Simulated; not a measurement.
In doubt: masses and optical values from hybrid runs of this build are listed as unsure (in some of the runs), which bears on the screening that GW takes from such a start.

The crystal is CsSn2Br5 (I4/mcm).

```xyz
16
Lattice="-4.2415 4.2415 7.6400 4.2415 -4.2415 7.6400 4.2415 4.2415 -7.6400" Properties=species:S:1:pos:R:3 pbc="T T T"
Cs    0.0000    0.0000   11.4600
Cs    0.0000    0.0000    3.8200
Sn   -1.5346    2.7069    7.6400
Sn    1.5346    2.7069    0.0000
Sn    5.7761    1.5346    0.0000
Sn    2.7069    1.5346    7.6400
Br    0.0000    0.0000    7.6400
Br    0.0000    0.0000    0.0000
Br    1.3590    5.6005    1.9620
Br    2.8825    1.3590    1.9620
Br    2.8825   -1.3590    9.6020
Br    1.3590    2.8825    9.6020
Br    1.3590    2.8825    5.6780
Br    2.8825   -1.3590    5.6780
Br    2.8825    1.3590   -1.9620
Br    1.3590    5.6005   -1.9620
```

The cell and positions come from the Crystallography Open Database and are kept as given unless a step says otherwise. Spin-orbit coupling is left out unless a run names it. PAW set soft_2, made with PBE.

Gaps computed with an electronic-structure code without a self-energy: HSE06 3.10 eV and PBE0 3.78 eV.

Q: Estimate the G0W0@HSE06 gap with 2×2×2 mesh, 1065 empty bands, screening to 90 eV, default PAW files.

About 3.92 eV: on its mesh the run moves the gap from 3.17 eV by +0.82 eV, and the mesh misses the edges by 0.06 eV. Among the scalar-relativistic levels given, PBE0 is nearest (−0.14 eV). Bands and cutoff are finite, so the gap is not at the basis limit. The miss can reach some tenths of an eV and take either sign; the mesh is an error of its own. The many-body steps are scalar-relativistic: spin-orbit coupling is not in them.

Wall times of the underlying runs (CsSn2Br5, 16 atoms, cutoff 420 eV), all on 1 × NVIDIA H100 80GB HBM3 (shared by up to 6 runs) with 3 threads of AMD EPYC 7R13 (Zen 3), shared host:

| run | level | k-mesh | empty bands | screening cutoff | frequencies | wall time |
| --- | --- | --- | --- | --- | --- | --- |
| SCF and bands | HSE06 | 4×4×4 | – | – | – | 4.6 min |
| G0W0 | HSE06 | 2×2×2 | 1065 | 90 eV | contour deformation | 2.9 min |
| SCF and bands | PBE0 | 4×4×4 | – | – | – | 4.8 min |

[Paths, hosts, dates, memory and timing lines, banners, echoed tables and standing remarks are left out of the program output.]

[Logs are printed without paths, hosts, clocks, repeated set-up lines and the standing remarks that a program may print on its own settings, such as how far it seeks lower states.]

[Runs of the session that timed out or met a known fault of the program may be left out.]

[Cells called generated may have been cut or substituted from an entry of the Crystallography Open Database or the Materials Project.]

[Hosts, paths, dates, database ids (printed as entryN), source tags and the programs' standing remarks are cut or masked in the printed files.]
